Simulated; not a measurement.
## Mg (P6/mmm, 1 atom in the cell): phonon inputs changed

Wanted: the effect of changed and faulty phonon settings on Mg (P6/mmm, 1 atom in the cell).

Main program and level: unnamed code; DFT PBEsol, scalar-relativistic, plane waves, PAW.

This is not the structure that Mg takes at ambient pressure and room temperature (hexagonal, No. 194); it is a model or a phase of other conditions.

### Step 1. Set-up

Symmetry: P6/mmm, No. 191, hexagonal system. The conventional cell has a = 3.076 Å, b = 3.076 Å, c = 3.063 Å, α = 90.00°, β = 90.00°, γ = 120.00°. Mg has 8 Mg at 3.06 to 3.08 Å nearest.

### Step 2. Phonons on a q mesh

The cell comes from relaxations at this level that are not shown. Stability and thermal properties need the whole zone. Linear response on a 3×3×4 q mesh gives force constants as far as a supercell of that size would.

input.yaml

```yaml
crystal:
  lattice:
    - [3.0755538064, 0.0, 0.0]
    - [-1.5377769032, 2.6635077271, 0.0]
    - [0.0, 0.0, 3.0625243538]
  atoms:
    - { symbol: Mg, position: [0.0, 0.0, 0.0] }
kpoints:
  mp_grid: { grid: [15, 15, 12] }
hamiltonian:
  xc: pbesol
scf:
  occupations: { method: methfessel_paxton, width: 0.15 }
output:
  eigenvalues: true
phonons:
  method: dfpt
  qmesh: [3, 3, 4]
  temperatures: { t_max: 1000, t_step: 50 }
  qpath:
    path:
      - [[0.0, 0.0, 0.0], [0.5, 0.0, 0.0], [0.33333333, 0.33333333, 0.0], [0.0, 0.0, 0.0], [0.0, 0.0, 0.5], [0.5, 0.0, 0.5], [0.33333333, 0.33333333, 0.5], [0.0, 0.0, 0.5]]
      - [[0.5, 0.0, 0.5], [0.5, 0.0, 0.0]]
      - [[0.33333333, 0.33333333, 0.5], [0.33333333, 0.33333333, 0.0]]
    npoints: 10
```

Started as:

```sh
$ dft run input.yaml --threads 4 --pin off --max-ram 7168MiB --backend cpu --events-out ev --progress --plain --runs-dir out
```

Numbers of over 12 decimals in the logs are rounded to 6 here.

The program printed:

```text
Engine: dft, aarch64-unknown-linux-gnu
Pseudopotentials: kind: paw
Pseudopotential: Mg, paw, valence charge 10, recommended cutoff 420 eV (normal), Mg.paw
Functional definition: PBEsol
  exchange = pbesol_x
  correlation = pbesol_c
Crystal: 1 atoms, lattice volume = 25.087 Å³
Basis set: ecut = 420 eV, 515 PW (Γ), exchange–correlation on 48×48×48 points (8 copies of the dense FFT grid, shifted against one another)
Bands: 9, of which v1, the nominal top of the filled ones, is band 5 counted from 1 (4 counted from 0)
Symmetry: 24 space group operations
k-points: 189 of 2700
Non-local potential: Mg, projectors of the file, l = 0: 3, l = 1: 2, l = 2: 1
PAW form: soft (Blöchl's): semilocal exchange-correlation on the pseudo side does not see the compensation charge
PAW frozen core: Mg, regenerated for the run's functional, and the local potential with it (the file was generated under x = pbe(κ = 0.804, μ = 0.219515), c = pbe(β = 0.066725))
PAW one-centre angular grid: Mg, 110 points (default); XC on 64 Gauss nodes
Initial density: superposition of atomic densities (neutral atoms: chi_scale 0, normalization atom), corrected by the library's trained network
Initial wavefunctions: pseudopotential atomic-orbital guess
Functional: x = pbesol(κ = 0.804, μ = 0.123457), c = pbesol(β = 0.046)
SCF iter   1: F=—  HF=-1911.816863 eV  |F-HF|=—  |Δ(HF+E_count)|=         —  Δρ=2.03e-3  dr2=6.17e-4  ethr=1.77e-3  ⟨swp⟩=5.5  Hψ=11762  notcnv=0
preconditioner: auto → none  [metal: Δε(μ)=0.066 eV  Ē_g=9.438 eV  σ=0.150 eV  W_gap=0.35  n_scr=2 (ndim 8)  ℏωp=10.5 eV  f_vac=0.000  D(μ)=0.56/eV (n_scr^D=0)  sad-step TF]
SCF iter   2: F=—  HF=-1911.816505 eV  |F-HF|=—  |Δ(HF+E_count)|=   3.58e-4  S|Δr|=    0.00e0  Δρ=9.55e-4  dr2=1.90e-4  ethr=6.17e-6  ⟨swp⟩=2.5  Hψ=3810  notcnv=0
SCF iter   3: F=—  HF=-1911.816452 eV  |F-HF|=—  |Δ(HF+E_count)|=   5.32e-5  S|Δr|=    0.00e0  Δρ=1.65e-4  dr2=7.24e-6  ethr=1.90e-6  ⟨swp⟩=2.3  Hψ=2605  notcnv=0  defer=4
SCF iter   4: F=—  HF=-1911.816452 eV  |F-HF|=—  |Δ(HF+E_count)|=   3.07e-7  S|Δr|=    0.00e0  Δρ=6.51e-5  dr2=4.81e-7  ethr=7.24e-8  ⟨swp⟩=2.0  Hψ=2532  notcnv=0  defer=4
SCF iter   5: F=—  HF=-1911.816451 eV  |F-HF|=—  |Δ(HF+E_count)|=   1.01e-6  S|Δr|=    0.00e0  Δρ=5.37e-6  dr2=2.75e-9  ethr=4.81e-9  ⟨swp⟩=2.0  Hψ=2631  notcnv=0  defer=4
SCF iter   6: F=—  HF=-1911.816451 eV  |F-HF|=—  |Δ(HF+E_count)|=   3.35e-9  S|Δr|=    0.00e0  Δρ=5.90e-7  dr2=3.36e-11  ethr=2.75e-11  ⟨swp⟩=2.0  Hψ=2646  notcnv=0  defer=4
SCF iter   7: F=-1911.816451 eV  HF=-1911.816451 eV  |F-HF|=6.82e-13  |Δ(HF+E_count)|=  3.89e-11  S|Δr|=    0.00e0  Δρ=5.52e-8  dr2=3.24e-13  ethr=1.00e-12  ⟨swp⟩=5.1  Hψ=5746  notcnv=0
SCF 1 converged in 7 iterations: F = -1911.816451 eV  dr2 = 3.24e-13
  greatest PAW one-centre occupation: 1.000 electrons in one spin orbital (limit 2), on the Mg atom at site 0 (counted from 0), in its partial waves of l = 0
NSCF: frozen V_eff on 189 k-points
NSCF: frozen V_eff on 448 k-points
DFPT response loops at q = (0, 0, 0) (fractional): preconditioner auto → Kerker (q_TF=auto, 2.341 Å⁻¹) (partly filled bands, converged f_vac=0.000); β = 1.00, the filter's whole step (`scf.mixing.beta` (0.50) is not read by the response loops under this deck's `scf.mixing.preconditioner`; to damp them name `kerker` or `kerker_dos`, under which they read `scf.mixing.beta`, and type it under 1.00, their step now; both keys bind the ground state too); Broyden in place of MSR1
NSCF: frozen V_eff on 1536 k-points
DFPT response loops at q = (0, 0, 0.25) (fractional): mixed as the last ones told, above
NSCF: frozen V_eff on 896 k-points
DFPT response loops at q = (0, 0, -0.5) (fractional): mixed as the last ones told, above
NSCF: frozen V_eff on 1680 k-points
DFPT response loops at q = (0, 0.333333, 0) (fractional): mixed as the last ones told, above
NSCF: frozen V_eff on 2880 k-points
DFPT response loops at q = (0, 0.333333, 0.25) (fractional): mixed as the last ones told, above
NSCF: frozen V_eff on 1680 k-points
DFPT response loops at q = (0, 0.333333, -0.5) (fractional): mixed as the last ones told, above
NSCF: frozen V_eff on 1680 k-points
DFPT response loops at q = (0.333333, 0.333333, 0) (fractional): mixed as the last ones told, above
NSCF: frozen V_eff on 2880 k-points
DFPT response loops at q = (0.333333, 0.333333, 0.25) (fractional): mixed as the last ones told, above
NSCF: frozen V_eff on 1680 k-points
DFPT response loops at q = (0.333333, 0.333333, -0.5) (fractional): mixed as the last ones told, above
SCF converged after 7 iterations
Stability not checked: this state was not tested for a lower state beside it, because cold or Methfessel-Paxton smearing, or corrected tetrahedra, fill the levels in a way that the test cannot read (fill_not_monotonic; see scf.lower_state_search)
Free energy (F): -1911.816451 eV
Harris-Foulkes:  -1911.816451 eV  (|F-HF|=6.82e-13)
Internal energy: -1911.815713 eV  (E = F + TS)
E sigma→0 (E₀):  -1911.816266 eV
Entropy (-TS):   -0.000738 eV (-0.738 meV/atom)
Fermi energy:    4.845596 eV
--- Per-component energies (eV) ---
  E_band       = -364.226255
  E_kinetic    = 74.514910
  E_local      = -1670.597570  (includes V_loc(G=0)·N_el)
  E_nonlocal   = 96.642285
  E_hartree    = 599.268681
  E_xc         = -27.825493
  E_vxc        = -36.074054  (∫ρ·V_xc dr)
  E_paw        = -281.449135  (= ΣΔE_a)
  E_vpaw       = -27.249211  (= ΣTr[D̂ρ^β])
  E_aug_tail   = -0.000002  (compensation charges beyond the density's cutoff)
  E_ewald      = -702.428252
  E_core_change = 0.058862  (= ΣΔE_core)
  E_smearing   = -0.000738  (= −TS)
  E_closure    = 0.000000  (closes the sum)
  Σ components = -1911.816451   (vs F -1911.816451, Δ=0.00e0)
--- Band table (eV; the first three rows and the last of 189) ---
  k-point 0: bands = ["-70.8947", "-37.8397", "-37.8109", "-37.8109", "-1.6778", "12.8318", "13.5132", "17.2752", "17.2752"]
  k-point 1: bands = ["-70.8946", "-37.8415", "-37.8107", "-37.8107", "-1.5667", "10.9626", "15.4351", "17.3694", "17.3694"]
  k-point 2: bands = ["-70.8943", "-37.8464", "-37.8104", "-37.8104", "-1.2344", "8.9060", "17.5994", "17.6462", "17.6462"]
  k-point 188: bands = ["-70.8893", "-37.8608", "-37.8344", "-37.8344", "7.8954", "7.8954", "8.4910", "9.6413", "9.6413"]
--- Phonons (Γ-DFPT): 2 representative perturbations + reference (Σ response iterations 6) ---
  ASR residual: 6.573e-5 → 0.000e0 eV/Å²; symmetrization residual: 6.480e-12 eV/Å²
  ASR residual per site (eV/Å²): 6.57e-5
  Γ frequencies (cm⁻¹): 0.00 0.00 0.00
--- Phonons (arbitrary-q DFPT): 9 irreducible q on the 3×3×4 mesh ---
  q = [0.0000, 0.0000, 0.0000] (star 1, of the zone-centre solve; hermiticity 1.36e-9, symmetrization 9.86e-8): -0.00 -0.00 0.00
  q = [0.0000, 0.0000, 0.2500] (star 2, 2 solved perturbations in 1092 linear systems a pass and spin channel, the states on 768 of 2700 k-point pairs; hermiticity 4.87e-14, symmetrization 2.50e-12): -73.12 -73.12 153.02
  q = [0.0000, 0.0000, -0.5000] (star 1, 2 solved perturbations in 637 linear systems a pass and spin channel, the states on 448 of 2700 k-point pairs; hermiticity 1.90e-14, symmetrization 1.06e-12): -111.34 -111.34 206.64
  q = [0.0000, 0.3333, 0.0000] (star 6, 3 solved perturbations on 840 of 2700 k-point pairs; hermiticity 5.21e-14, symmetrization 1.15e-13): -104.02 133.61 220.74
  q = [0.0000, 0.3333, 0.2500] (star 12, 3 solved perturbations on 1440 of 2700 k-point pairs; hermiticity 1.75e-7, symmetrization 4.53e-14): 117.42 132.60 219.27
  q = [0.0000, 0.3333, -0.5000] (star 6, 3 solved perturbations on 840 of 2700 k-point pairs; hermiticity 1.40e-13, symmetrization 3.53e-14): 101.94 218.93 221.03
  q = [0.3333, 0.3333, 0.0000] (star 2, 2 solved perturbations in 1162 linear systems a pass and spin channel, the states on 840 of 2700 k-point pairs; hermiticity 9.53e-14, symmetrization 2.03e-12): -128.02 219.12 219.12
  q = [0.3333, 0.3333, 0.2500] (star 4, 2 solved perturbations in 1992 linear systems a pass and spin channel, the states on 1440 of 2700 k-point pairs; hermiticity 4.73e-8, symmetrization 4.14e-8): 127.79 218.29 218.29
  q = [0.3333, 0.3333, -0.5000] (star 2, 2 solved perturbations in 1162 linear systems a pass and spin channel, the states on 840 of 2700 k-point pairs; hermiticity 8.58e-14, symmetrization 6.90e-13): 211.42 211.42 216.90
  sum rule: each row above includes the acoustic sum rule's correction from the zone centre's row sums; it moved no ω² by more than (0.86 cm⁻¹)²
  mesh force constants: q→R imaginary residual 0.00e0; ASR residual 6.573e-5 → 0.000e0 eV/Å²; symmetrization residual 1.332e-15 eV/Å²
  interpolated dispersion: 93 rows × 3 modes
  density of states and harmonic sums: on the 24×24×20 q-mesh, interpolated from the force constants of a 3×3×4 supercell (no non-analytic term)
  largest difference from the sums on the solved wave vectors: F 2.77e-2 eV, S 3.41e-5 and C_V 9.95e-6 eV/K
  zero-point energy: 0.027099 eV/cell   skipped modes (ω ≤ 0): 312, of them read as no rigid motion or as one in doubt: 309 (3.970e-1 modes/cell left out, lowest -128.02 cm⁻¹)   left out of the sums: 1.32e-1 of the cell's modes: C_V's classical limit lies that fraction below 3 k_B per atom; for a crystal, a wire or a layer, F and S can be off by more, and a phonons.interpolated_qmesh denser along its periods is the remedy for the sampling
```

It took 47 s on 4 threads of Arm Neoverse V2, shared host; peak memory 0.87 GiB; 3 min of CPU time.

In the SCF lines HF is the Harris–Foulkes energy and dr2 the Hartree energy of the density residual, in eV; the loop may stop once dr2 is under the threshold and the program's other checks hold. Hψ counts applications of the Hamiltonian.

Numbers from this step:

| Property | Result |
| --- | --- |
| volume per atom | 25.09 Å³ |
| gap on the k-mesh | 0 eV |
| sum-rule residual before enforcement | 6.57e-5 eV/Å² |
| lowest frequency on the path | -128.0 cm⁻¹ |
| highest frequency on the path or at a solved wavevector | 257.8 cm⁻¹ |
| lowest mode on the q mesh (acoustic modes at Γ apart) | -128.0 cm⁻¹ |

Frequencies (cm⁻¹) solved at each irreducible wavevector; negative means imaginary. Frequencies by wavevector, by row:

| q in reciprocal lattice units | star | mode 1 | mode 2 | mode 3 |
| --- | --- | --- | --- | --- |
| 0 0 0 | 1 | 0 | 0 | 0 |
| 0 0 0.25 | 2 | -73.1 | -73.1 | 153 |
| 0 0 -0.5 | 1 | -111.3 | -111.3 | 206.6 |
| 0 0.3333 0 | 6 | -104 | 133.6 | 220.7 |
| 0 0.3333 0.25 | 12 | 117.4 | 132.6 | 219.3 |
| 0 0.3333 -0.5 | 6 | 101.9 | 218.9 | 221 |
| 0.3333 0.3333 0 | 2 | -128 | 219.1 | 219.1 |
| 0.3333 0.3333 0.25 | 4 | 127.8 | 218.3 | 218.3 |
| 0.3333 0.3333 -0.5 | 2 | 211.4 | 211.4 | 216.9 |

Symmetry leaves 9 wavevectors to solve. The lowest mode among them, the acoustic zeros apart, lies at q = (0.333, 0.333, 0) and is imaginary, 128.0i cm⁻¹, so the energy falls along it.

### Step 3. Test: a key typed from memory

The change under test: a key typed from memory. Against the base run the input also has no q mesh and a cap on SCF iterations.

input.yaml, the sections that differ from step 2:

```yaml
scf:
  occupations: { method: methfessel_paxton, width: 0.15 }
  max_iter: 80
phonons:
  method: dfpt
  dielectrics: [2, 2, 2]
# crystal, kpoints, hamiltonian, output: as in step 2
```

The program printed:

```text
Error: YAML parse error: error: line 19 column 3: unknown field `dielectrics`, expected one of method, supercell, amplitude, qpath, qmesh, interpolated_qmesh, qpoints, eigenvectors, temperatures, dr2_threshold, exx_dynamical_matrix_threshold, symmetry_images, mixed_precision, dielectric, raman, dynamical_quadrupoles, non_analytic_term, field_mesh, carrier_screening, isolated, response_accuracy, lo_to_directions, rigi [...]
  --> <input>:19:3
   |
17 | phonons:
18 |   method: dfpt
19 |   dielectrics: [2, 2, 2]
   |   ^ unknown field `dielectrics`, expected one of method, supercell, amplitude, qpath, qmesh, interpolated_qmesh, qpoints, eigenvectors, temperatures, dr2_threshold, exx_dynamical_matrix_threshold, symmetry_images, mixed_precision, dielectric, raman, dynamical_quadrupoles, non_analytic_term, field_mesh, carrier_screening, isolated, response_accuracy, lo_to_directions, rigid_motions, displaced_sites, displacement_patterns, masses, electron_phonon_deformation_potentials, third_order, lattice_thermal_conductivity, electrical_resistivity, superconductivity, electron_phonon_force_constants, electron_occupations, carrier_mobility, self_consistent, thermal_expansion, commensurate_couplings
```

Elapsed: 0.01 s, on 4 threads; peak memory 0.13 GiB.

The input was rejected at the start.

The program's message: “Error: YAML parse error: error: line 19 column 3: unknown field `dielectrics`, expected one of method, supercell, amplitude, qpath, qmesh, interpolated_qmesh, qpoints, eigenvectors, temperatures, dr2_ …”

A key was misspelt on purpose.

### Step 4. Test: response accuracy low

The change under test: response accuracy low. The key sets when the response loops end. Against the base run the input also has a 2×2×2 q mesh and a 16×16×12 k mesh.

input.yaml, the sections that differ from step 3:

```yaml
kpoints:
  mp_grid: { grid: [16, 16, 12] }
scf:
  occupations: { method: methfessel_paxton, width: 0.15 }
phonons:
  method: dfpt
  qmesh: [2, 2, 2]
  temperatures: { t_max: 1000, t_step: 50 }
  qpath:
    path:
      - [[0.0, 0.0, 0.0], [0.5, 0.0, 0.0], [0.33333333, 0.33333333, 0.0], [0.0, 0.0, 0.0], [0.0, 0.0, 0.5], [0.5, 0.0, 0.5], [0.33333333, 0.33333333, 0.5], [0.0, 0.0, 0.5]]
      - [[0.5, 0.0, 0.5], [0.5, 0.0, 0.0]]
      - [[0.33333333, 0.33333333, 0.5], [0.33333333, 0.33333333, 0.0]]
    npoints: 10
  response_accuracy: low
# crystal, hamiltonian, output: as in step 3
```

The program printed:

```text
[...]
Crystal: 1 atoms, lattice volume = 25.087 Å³
Basis set: ecut = 420 eV, 515 PW (Γ), exchange–correlation on 48×48×48 points (8 copies of the dense FFT grid, shifted against one another)
Bands: 9, of which v1, the nominal top of the filled ones, is band 5 counted from 1 (4 counted from 0)
[... 1 set-up line as in the run before ...]
k-points: 210 of 3072
[...]
SCF iter   1: F=—  HF=-1911.813971 eV  |F-HF|=—  |Δ(HF+E_count)|=         —  Δρ=2.10e-3  dr2=7.79e-4  ethr=1.77e-3  ⟨swp⟩=5.4  Hψ=13041  notcnv=0
[...]
SCF iter   7: F=-1911.813484 eV  HF=-1911.813484 eV  |F-HF|=9.09e-13  |Δ(HF+E_count)|=  2.73e-12  S|Δr|=    0.00e0  Δρ=6.25e-8  dr2=7.79e-13  ethr=1.00e-12  ⟨swp⟩=5.7  Hψ=7264  notcnv=0
SCF 1 converged in 7 iterations: F = -1911.813484 eV  dr2 = 7.79e-13
[...]
NSCF: frozen V_eff on 210 k-points
WARN: eigensolver did not converge in 3 slots of this pass, the one above among them; of largest residual over every band (k=203): 1 band(s) unlocked (lowest unlocked band 8, counted from 0; max residual 5.01e-4 eV among the unlocked bands, 5.01e-4 eV over every band); of lowest unlocked band (k=13): band 8
[...]
SCF converged after 7 iterations
[...]
Free energy (F): -1911.813484 eV
[...]
Internal energy: -1911.813244 eV  (E = F + TS)
E sigma→0 (E₀):  -1911.813424 eV
Entropy (-TS):   -0.000240 eV (-0.240 meV/atom)
Fermi energy:    4.881752 eV
[...]
--- Band table (eV; the first three rows and the last of 210) ---
[...]
ASR residual: 6.893e-5 → 0.000e0 eV/Å²; symmetrization residual: 4.661e-12 eV/Å²
  ASR residual per site (eV/Å²): 6.89e-5
  Γ frequencies (cm⁻¹): 0.00 0.00 0.00
--- Phonons (arbitrary-q DFPT): 4 irreducible q on the 2×2×2 mesh ---
[...]
interpolated dispersion: 93 rows × 3 modes
[...]
```

It took 12 s on 4 threads; peak memory 0.52 GiB.

Numbers from this step:

```
sum-rule residual before enforcement                    : 6.89e-5 eV/Å²
lowest frequency on the path                            : -125.2 cm⁻¹
highest frequency on the path or at a solved wavevector : 257.0 cm⁻¹
lowest mode on the q mesh (acoustic modes at Γ apart)   : -118.0 cm⁻¹
```

Frequencies (cm⁻¹) solved at each irreducible wavevector; negative means imaginary. Frequencies by wavevector, by row:

| q in reciprocal lattice units | star | mode 1 | mode 2 | mode 3 |
| --- | --- | --- | --- | --- |
| 0 0 0 | 1 | 0 | 0 | 0 |
| 0 0 -0.5 | 1 | -107.4 | -107.4 | 223.6 |
| 0 -0.5 0 | 3 | -118 | 154.6 | 256.8 |
| 0 -0.5 -0.5 | 3 | 130.8 | 219.9 | 257 |

With response accuracy low the modes at the wavevectors that both meshes hold move by up to 16.9 cm⁻¹.

### Step 5. Test: Fermi-Dirac smearing 0.25 eV

The change under test: Fermi-Dirac smearing 0.25 eV. Smearing changes how the states near the Fermi level or the gap screen a displacement. Against the base run the input also has a 2×2×2 q mesh and a 16×16×12 k mesh.

Changes to input.yaml since step 4:

```diff
@@ -12,3 +12,3 @@
 scf:
-  occupations: { method: methfessel_paxton, width: 0.15 }
+  occupations: { method: fermi_dirac, width: 0.25 }
 output:
@@ -25,2 +25 @@
     npoints: 10
-  response_accuracy: low
```

The program printed:

```text
[...]
Crystal: 1 atoms, lattice volume = 25.087 Å³
Basis set: ecut = 420 eV, 515 PW (Γ), exchange–correlation on 48×48×48 points (8 copies of the dense FFT grid, shifted against one another)
Bands: 9, of which v1, the nominal top of the filled ones, is band 5 counted from 1 (4 counted from 0)
[... 1 set-up line as in the run before ...]
k-points: 210 of 3072
[...]
SCF iter   1: F=—  HF=-1911.863385 eV  |F-HF|=—  |Δ(HF+E_count)|=         —  Δρ=2.04e-3  dr2=6.62e-4  ethr=1.77e-3  ⟨swp⟩=5.2  Hψ=12286  notcnv=0
[...]
SCF iter   7: F=-1911.862947 eV  HF=-1911.862947 eV  |F-HF|=4.55e-13  |Δ(HF+E_count)|=  5.68e-12  Δρ=2.45e-8  dr2=6.10e-14  ethr=1.00e-12  ⟨swp⟩=4.9  Hψ=6381  notcnv=0
SCF 1 converged in 7 iterations: F = -1911.862947 eV  dr2 = 6.10e-14
[...]
SCF converged after 7 iterations
Free energy (F): -1911.862947 eV
[...]
Internal energy: -1911.765887 eV  (E = F + TS)
E sigma→0 (E₀):  -1911.814417 eV
Entropy (-TS):   -0.097061 eV (-97.061 meV/atom)
Fermi energy:    4.861132 eV
[...]
--- Band table (eV; the first three rows and the last of 210) ---
[...]
ASR residual: 6.148e-5 → 0.000e0 eV/Å²; symmetrization residual: 1.364e-12 eV/Å²
  ASR residual per site (eV/Å²): 6.15e-5
  Γ frequencies (cm⁻¹): 0.00 0.00 0.00
--- Phonons (arbitrary-q DFPT): 4 irreducible q on the 2×2×2 mesh ---
[...]
interpolated dispersion: 93 rows × 3 modes
[...]
```

The job ended after 15 s (4 threads; peak memory 0.52 GiB).

Numbers from this step:

| Item | Value |
| --- | --- |
| sum-rule residual before enforcement | 6.15e-5 eV/Å² |
| lowest frequency on the path | -124.6 cm⁻¹ |
| highest frequency on the path or at a solved wavevector | 258.2 cm⁻¹ |
| lowest mode on the q mesh (acoustic modes at Γ apart) | -117.5 cm⁻¹ |

Frequencies (cm⁻¹) solved at each irreducible wavevector; negative means imaginary. Frequencies by wavevector, by row:

| q in reciprocal lattice units | star | mode 1 | mode 2 | mode 3 |
| --- | --- | --- | --- | --- |
| 0 0 0 | 1 | 0 | 0 | 0 |
| 0 0 -0.5 | 1 | -107.4 | -107.4 | 224.2 |
| 0 -0.5 0 | 3 | -117.5 | 154.3 | 258.2 |
| 0 -0.5 -0.5 | 3 | 130.9 | 216.9 | 254.4 |

With Fermi-Dirac smearing 0.25 eV the modes at the wavevectors that both meshes hold move by up to 17.6 cm⁻¹.

### Step 6. Summary of results

| Quantity | Value |
| --- | --- |
| highest frequency, base (3×3×4) | 258 cm⁻¹ |
| highest frequency, response accuracy low (2×2×2) | 257 cm⁻¹ |
| highest frequency, Fermi-Dirac smearing 0.25 eV (2×2×2) | 258 cm⁻¹ |

What this shows: Of the tests that ran, the largest move (17.6 cm⁻¹) comes with Fermi-Dirac smearing 0.25 eV. With a key typed from memory the run was refused at the start: a misspelt key. With response accuracy low the modes at the wavevectors that both meshes hold move by up to 16.9 cm⁻¹. With Fermi-Dirac smearing 0.25 eV the modes at the wavevectors that both meshes hold move by up to 17.6 cm⁻¹. The base run itself has imaginary modes: it ran to its end, but the structure is not a minimum. With no gap, or one that is small against the smearing, the frequencies hang on the k mesh and the smearing, most of all near Kohn anomalies. A phonon run warned that its eigensolver left some bands unconverged in a pass. These are harmonic frequencies at zero temperature: anharmonic shifts, linewidths and thermal expansion are left out.

[Logs are printed without paths, hosts, clocks, repeated set-up lines and the standing remarks that a program may print on its own settings, such as how far it seeks lower states.]

[Hosts, paths, dates, database ids (printed as entryN), source tags and the programs' standing remarks are cut or masked in the printed files.]
